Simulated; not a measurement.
# Sb_Li (site 1) in Li5SbO5 (C2/m), charge +4

Aim: the structure, spin and electronic states of Sb_Li (site 1) in Li5SbO5 (C2/m) with charge +4. The model is a cell of 88 host atoms with 1 Li taken out and 1 Sb put in.

Program: an electronic-structure code. Level of theory: plane-wave PAW DFT, PBEsol; relaxation and single points of a defect supercell at fixed charge in a uniform background. Results are calculated unless marked as measured.

This is a report of a sequence of runs, with most program output left out.

## Step 1: Set-up

The cell holds 88 atoms: 39 Li, 9 Sb and 40 O. Its edges and angles: a = 10.478 Å, b = 10.478 Å, c = 11.601 Å, α = 107.4°, β = 107.4°, γ = 45.2°. It derives from Li5SbO5 (space group C2/m). Nearest the centre at fractional (0.656, 0.656, 0.570): Sb81 at 0.00 Å, O73 at 2.00 Å, O66 at 2.05 Å, O44 at 2.05 Å, O87 at 2.07 Å, O85 at 2.22 Å, Li47 at 2.62 Å, Li25 at 2.62 Å. The cell carries charge +4.

Known beforehand: the electronic dielectric constant, (3.28, 3.42, 3.24), and the static one, principal values (10.17, 11.71, 14.19), from a response run on this crystal (DFPT, PBEsol) at that run's own cell.

The cell's shortest repeat is 8.1 Å.

## Step 2: Geometry, PBEsol

Each atom starts 0.05 Å or so off its site in a random direction: a symmetric start keeps its symmetry, and would miss off-centre moves and Jahn–Teller distortions. Forces are taken at one point at (¼, ¼, ¼). The cell holds 4 electrons fewer than the neutral one, with a uniform background that keeps it neutral on the whole.

qp4.relax/input.yaml reads:

```yaml
crystal:
  lattice:
    - [9.67252098, -4.02857631, -0.00426999]
    - [9.67252098, 4.02857631, -0.00426999]
    - [-3.76185093, 0.0, 10.97365032]
  atoms:
    - { symbol: Li, position: [0.14416166, 0.14416166, 0.32854629] }
    - { symbol: Li, position: [0.0, 0.0, 0.25] }
    - { symbol: Li, position: [0.34427385, 0.34427385, 0.43001391] }
    - { symbol: Li, position: [0.15572615, 0.15572615, 0.06998609] }
    - { symbol: Li, position: [0.35583834, 0.35583834, 0.17145371] }
    - { symbol: Sb, position: [0.0, 0.0, 0.0] }
    - { symbol: O, position: [0.07251339, 0.07251339, 0.41288109] }
    - { symbol: O, position: [0.25, 0.25, 0.0] }
    - { symbol: O, position: [0.42104472, 0.42104472, 0.34073076] }
    - { symbol: O, position: [0.07895528, 0.07895528, 0.15926924] }
    - { symbol: O, position: [0.42748661, 0.42748661, 0.08711891] }
    - { symbol: Li, position: [0.14416166, 0.14416166, 0.82854629] }
    - { symbol: Li, position: [0.0, 0.0, 0.75] }
    - { symbol: Li, position: [0.34427385, 0.34427385, 0.93001391] }
    - { symbol: Li, position: [0.15572615, 0.15572615, 0.56998609] }
    - { symbol: Li, position: [0.35583834, 0.35583834, 0.67145371] }
    - { symbol: Sb, position: [0.0, 0.0, 0.5] }
    - { symbol: O, position: [0.07251339, 0.07251339, 0.91288109] }
    - { symbol: O, position: [0.25, 0.25, 0.5] }
    - { symbol: O, position: [0.42104472, 0.42104472, 0.84073076] }
    - { symbol: O, position: [0.07895528, 0.07895528, 0.65926924] }
    - { symbol: O, position: [0.42748661, 0.42748661, 0.58711891] }
    - { symbol: Li, position: [0.14416166, 0.64416166, 0.32854629] }
    - { symbol: Li, position: [0.0, 0.5, 0.25] }
    - { symbol: Li, position: [0.34427385, 0.84427385, 0.43001391] }
    - { symbol: Li, position: [0.15572615, 0.65572615, 0.06998609] }
    - { symbol: Li, position: [0.35583834, 0.85583834, 0.17145371] }
    - { symbol: Sb, position: [0.0, 0.5, 0.0] }
    - { symbol: O, position: [0.07251339, 0.57251339, 0.41288109] }
    - { symbol: O, position: [0.25, 0.75, 0.0] }
    - { symbol: O, position: [0.42104472, 0.92104472, 0.34073076] }
    - { symbol: O, position: [0.07895528, 0.57895528, 0.15926924] }
    - { symbol: O, position: [0.42748661, 0.92748661, 0.08711891] }
    - { symbol: Li, position: [0.14416166, 0.64416166, 0.82854629] }
    - { symbol: Li, position: [0.0, 0.5, 0.75] }
    - { symbol: Li, position: [0.34427385, 0.84427385, 0.93001391] }
    - { symbol: Li, position: [0.15572615, 0.65572615, 0.56998609] }
    - { symbol: Li, position: [0.35583834, 0.85583834, 0.67145371] }
    - { symbol: Sb, position: [0.0, 0.5, 0.5] }
    - { symbol: O, position: [0.07251339, 0.57251339, 0.91288109] }
    - { symbol: O, position: [0.25, 0.75, 0.5] }
    - { symbol: O, position: [0.42104472, 0.92104472, 0.84073076] }
    - { symbol: O, position: [0.07895528, 0.57895528, 0.65926924] }
    - { symbol: O, position: [0.42748661, 0.92748661, 0.58711891] }
    - { symbol: Li, position: [0.64416166, 0.14416166, 0.32854629] }
    - { symbol: Li, position: [0.5, 0.0, 0.25] }
    - { symbol: Li, position: [0.84427385, 0.34427385, 0.43001391] }
    - { symbol: Li, position: [0.65572615, 0.15572615, 0.06998609] }
    - { symbol: Li, position: [0.85583834, 0.35583834, 0.17145371] }
    - { symbol: Sb, position: [0.5, 0.0, 0.0] }
    - { symbol: O, position: [0.57251339, 0.07251339, 0.41288109] }
    - { symbol: O, position: [0.75, 0.25, 0.0] }
    - { symbol: O, position: [0.92104472, 0.42104472, 0.34073076] }
    - { symbol: O, position: [0.57895528, 0.07895528, 0.15926924] }
    - { symbol: O, position: [0.92748661, 0.42748661, 0.08711891] }
    - { symbol: Li, position: [0.64416166, 0.14416166, 0.82854629] }
    - { symbol: Li, position: [0.5, 0.0, 0.75] }
    - { symbol: Li, position: [0.84427385, 0.34427385, 0.93001391] }
    - { symbol: Li, position: [0.65572615, 0.15572615, 0.56998609] }
    - { symbol: Li, position: [0.85583834, 0.35583834, 0.67145371] }
    - { symbol: Sb, position: [0.5, 0.0, 0.5] }
    - { symbol: O, position: [0.57251339, 0.07251339, 0.91288109] }
    - { symbol: O, position: [0.75, 0.25, 0.5] }
    - { symbol: O, position: [0.92104472, 0.42104472, 0.84073076] }
    - { symbol: O, position: [0.57895528, 0.07895528, 0.65926924] }
    - { symbol: O, position: [0.92748661, 0.42748661, 0.58711891] }
    - { symbol: Li, position: [0.64416166, 0.64416166, 0.32854629] }
    - { symbol: Li, position: [0.5, 0.5, 0.25] }
    - { symbol: Li, position: [0.84427385, 0.84427385, 0.43001391] }
    - { symbol: Li, position: [0.65572615, 0.65572615, 0.06998609] }
    - { symbol: Li, position: [0.85583834, 0.85583834, 0.17145371] }
    - { symbol: Sb, position: [0.5, 0.5, 0.0] }
    - { symbol: O, position: [0.57251339, 0.57251339, 0.41288109] }
    - { symbol: O, position: [0.75, 0.75, 0.0] }
    - { symbol: O, position: [0.92104472, 0.92104472, 0.34073076] }
    - { symbol: O, position: [0.57895528, 0.57895528, 0.15926924] }
    - { symbol: O, position: [0.92748661, 0.92748661, 0.08711891] }
    - { symbol: Li, position: [0.64416166, 0.64416166, 0.82854629] }
    - { symbol: Li, position: [0.5, 0.5, 0.75] }
    - { symbol: Li, position: [0.84427385, 0.84427385, 0.93001391] }
    - { symbol: Sb, position: [0.65572615, 0.65572615, 0.56998609] }
    - { symbol: Li, position: [0.85583834, 0.85583834, 0.67145371] }
    - { symbol: Sb, position: [0.5, 0.5, 0.5] }
    - { symbol: O, position: [0.57251339, 0.57251339, 0.91288109] }
    - { symbol: O, position: [0.75, 0.75, 0.5] }
    - { symbol: O, position: [0.92104472, 0.92104472, 0.84073076] }
    - { symbol: O, position: [0.57895528, 0.57895528, 0.65926924] }
    - { symbol: O, position: [0.92748661, 0.92748661, 0.58711891] }
  host:
    repeats: [2, 2, 2]
    atoms:
      - { symbol: Li, position: [0.28832333, 0.28832333, 0.65709259] }
      - { symbol: Li, position: [0.0, 0.0, 0.5] }
      # ... 9 more atoms of the perfect host
total_charge: 4
basis:
  ecutwfc: 420
  xc_grid: 2
hamiltonian:
  xc: pbesol
kpoints:
  mp_grid: { grid: [1, 1, 1], shift: [0.25, 0.25, 0.25] }
scf:
  occupations: { method: fixed }
  max_iter: 80
output:
  forces: true
  charged_corrections:
    epsilon: [3.28, 3.42, 3.24]
    static_epsilon: [[14.06, 0.0, 0.71], [0.0, 11.71, 0.0], [0.71, 0.0, 10.3]]
    defect_position: [0.655726, 0.655726, 0.569986]
relax:
  f_tol: 0.02
  max_steps: 80
  random_displacement: { amplitude: 0.05, seed: 3040 }
checkpoint:
  write: "../qp4.relax.run"
  compress: false
  write_wavefunctions: true
  write_every: 100000
```

Command:

```console
$ dft run input.yaml --threads 4 --pin off --max-ram 7536MiB --backend cpu --events-out ev --progress --plain --runs-dir out
```

It took 69 s on 4 threads of Arm Neoverse V1, shared host; peak memory 1.6 GiB.

Residual by cycle:

cycle, log10 residual and a bar from the least value:
```
        1        1.0 ##############################
        8        0.3 #####################
       15        0.7 ##########################
       23       -0.4 ##########
       30       -0.4 ###########
       37        0.4 ######################
       44       -0.5 #########
       51        0.4 ######################
       58       -1.1 
       66       -0.4 ##########
       73        0.3 #####################
       80        0.4 #####################
```

The run stopped without converging, so none of its numbers is a property of the system.

After 80 cycles the residual stands at 2.4, against 2.1 at cycle 41 and a least value of 0.045. The cap of 80 cycles in the input ended the loop.

The program's message: “Error: did not converge after 80 iterations: dr2 = 2.37e0 (threshold 1.00e-5), under the density mixer `msr1`, which `scf.mixing.algorithm: auto` chose by the deck's other keys (type `scf.mixing.algor …”

## Step 3: Relaxing the atoms

The mend: a small smearing, so that levels that cross can share an electron.

qp4.relax_smeared/input.yaml, as its differences from qp4.relax/input.yaml of step 2:

```diff
@@ -109,3 +109,3 @@
 scf:
-  occupations: { method: fixed }
+  occupations: { method: fermi_dirac, width: 0.01 }
   max_iter: 80
@@ -122,3 +122,3 @@
 checkpoint:
-  write: "../qp4.relax.run"
+  write: "../qp4.relax_smeared.run"
   compress: false
```

Run time: 3.8 min. Hardware: 4 threads; peak memory 1.9 GiB; 14 min of CPU time.

Relaxation path:

| step | energy less that of the first step (eV) | largest force component (eV/Å) |
| --- | --- | --- |
| 1 | 0.0000 | 4.9580 |
| 2 | -3.2791 | 1.0550 |
| 3 | -4.3174 | 0.9821 |
| 4 | -4.7077 | 0.6371 |
| 5 | -4.7581 | 0.7625 |
| 6 | -4.7735 | 0.7443 |
| 7 | -4.9445 | 0.3661 |
| 8 | -4.9637 | 0.1630 |
| 9 | -4.9670 | 0.1123 |
| 10 | -4.9739 | 0.0305 |
| 11 | -4.9747 | 0.0430 |
| 12 | -4.9767 | 0.0133 |

The atoms that moved most (Å, from the sites as typed, ahead of the random displacement, the mean shift of all atoms taken out):

| atom | dx | dy | dz | length |
| --- | --- | --- | --- | --- |
| O19 | -0.236 | 0.000 | 0.311 | 0.391 |
| Li60 | -0.171 | -0.147 | 0.155 | 0.274 |
| Li38 | -0.168 | 0.145 | 0.158 | 0.272 |
| Li25 | -0.052 | 0.139 | -0.184 | 0.237 |
| Li47 | -0.049 | -0.138 | -0.181 | 0.233 |
| Li3 | 0.129 | 0.000 | -0.193 | 0.232 |
| Li79 | -0.193 | 0.001 | 0.118 | 0.226 |
| O85 | -0.212 | 0.000 | 0.043 | 0.216 |

The largest force component ends at 0.0133 eV/Å, within the tolerance of 0.02 eV/Å. The energy fell by 4.98 eV, counted from the randomly displaced start.

Neighbours of Sb81 at the end:

| atom | distance (Å) |
| --- | --- |
| O66 | 1.934 |
| O44 | 1.935 |
| O73 | 1.941 |
| O87 | 1.949 |
| O85 | 2.007 |
| Li47 | 2.869 |
| Li25 | 2.872 |
| Li38 | 2.922 |
| Li60 | 2.925 |
| Li67 | 2.971 |

## Step 4: Single point on the relaxed structure

The relaxed structure is kept and the sampling changed to a 2×2×2 shifted mesh. This run also reports how far each state near the gap is spread.

The sampling is now a 2×2×2 shifted mesh.

qp4.point/input.yaml reads:

```yaml
crystal:
  checkpoint: "../qp4.relax_smeared.run"
  host: checkpoint
total_charge: 4
basis:
  ecutwfc: 420
  xc_grid: 2
hamiltonian:
  xc: pbesol
kpoints:
  mp_grid: { grid: [2, 2, 2], shift: [0.5, 0.5, 0.5] }
scf:
  occupations: { method: fermi_dirac, width: 0.01 }
  max_iter: 80
output:
  forces: true
  eigenvalues: true
  charged_corrections:
    epsilon: [3.28, 3.42, 3.24]
    static_epsilon: [[14.06, 0.0, 0.71], [0.0, 11.71, 0.0], [0.71, 0.0, 10.3]]
    defect_position: [0.655726, 0.655726, 0.569986]
  eigenstates: { localisation: true }
  populations: true
checkpoint:
  read: "../qp4.relax_smeared.run"
  write: "../qp4.point.run"
  compress: false
  write_wavefunctions: false
  write_every: 100000
```

Wall time 2.2 min (4 threads); peak memory 4.8 GiB; 8.1 min of CPU time.

Under PBEsol at a 2×2×2 shifted mesh the largest force component on this structure is 0.07 eV/Å.

From eigenstates.tsv, first k-point; energies on the run's zero. The participation number counts the atoms that a state is spread over, of 88; bands count from 0.

| spin | band | energy (eV) | occupation | participation | largest share on | share |
| --- | --- | --- | --- | --- | --- | --- |
| both | 238 | 5.335 | 2.00 | 22.3 | O33 | 0.07 |
| both | 239 | 5.457 | 2.00 | 21.0 | O77 | 0.10 |
| both | 240 | 5.567 | 2.00 | 11.0 | O8 | 0.15 |
| both | 241 | 5.573 | 2.00 | 9.7 | O30 | 0.16 |
| both | 242 | 5.697 | 2.00 | 10.3 | O74 | 0.16 |
| both | 243 | 5.702 | 2.00 | 9.9 | O30 | 0.17 |
| both | 244 | 6.971 | 0.00 | 7.7 | Sb81 | 0.29 |
| both | 245 | 8.504 | 0.00 | 28.0 | Sb39 | 0.07 |
| both | 246 | 8.691 | 0.00 | 22.7 | Sb83 | 0.12 |
| both | 247 | 9.553 | 0.00 | 40.7 | Sb72 | 0.06 |
| both | 248 | 9.841 | 0.00 | 24.0 | Sb81 | 0.14 |

Under PBEsol at the first k-point of a 2×2×2 shifted mesh, the highest filled state is spread over 10 of 88 atoms, and the lowest empty one, 1.27 eV above it, is spread over 8 of 88 atoms.

Löwdin populations of the atoms near the centre, and their excess over far atoms of the same element, which can also hold differences between inequivalent host sites (the log counts sites from 0):

| atom | distance from the centre (Å) | electrons | excess |
| --- | --- | --- | --- |
| Sb81 | 0.04 | 12.883 | 0.032 |
| O73 | 1.91 | 6.891 | -0.151 |
| O66 | 1.94 | 6.867 | -0.174 |
| O44 | 1.94 | 6.868 | -0.174 |
| O87 | 1.95 | 6.840 | -0.201 |
| O85 | 2.01 | 6.823 | -0.218 |
| Li47 | 2.85 | 2.248 | -0.003 |
| Li25 | 2.85 | 2.248 | -0.003 |

## Step 5: Summary of results

- charge: +4
- total moment: none, the run has no spin polarisation
- energy gained in the first finished relaxation of this state as set up: 4.98 eV, from the randomly displaced start
- largest displacement from the ideal sites: 0.39 Å
- neighbours of Sb81: O 1.93, O 1.93, O 1.94, O 1.95, O 2.01, Li 2.87, Li 2.87, Li 2.92, Li 2.93 Å
- move of Sb81 off its site: 0.04 Å
- highest filled state at the first k-point: spread over 10 of 88 atoms
- lowest empty state at the first k-point: 1.27 eV above it, spread over 8 of 88 atoms

**Reading.** At charge +4 the cell relaxes by 4.98 eV from its start (a figure that depends in part on that start) in its first finished relaxation; after the last one (PBEsol) atoms stand up to 0.39 Å from the ideal sites; at the first k-point the highest filled state is spread over 10 of 88 atoms and the lowest empty one lies 1.27 eV above it. The energy fell by 4.977 eV from the randomly displaced start; against the sites as typed, O19 ends farthest off, by 0.39 Å, once the mean shift is taken out. Fixed occupations did not converge here, and a width of 0.01 eV did. What this leaves open: the images are only 8.1 Å apart; PBEsol makes the gap too small and tends to spread out bound carriers; spin–orbit coupling, which can matter with heavy atoms, is left out.

[Logs are printed without paths, hosts, clocks, repeated set-up lines and the standing remarks that a program may print on its own settings, such as how far it seeks lower states.]

[Hosts, paths, dates, database ids (printed as entryN), source tags and the programs' standing remarks are cut or masked in the printed files.]

[A defect's name tells the site on which it was built; relaxed atoms can leave that site.]

[For some hosts the program warned that the k-mesh of the response run may be too coarse for force constants and the static dielectric constant; such warnings are not shown here.]
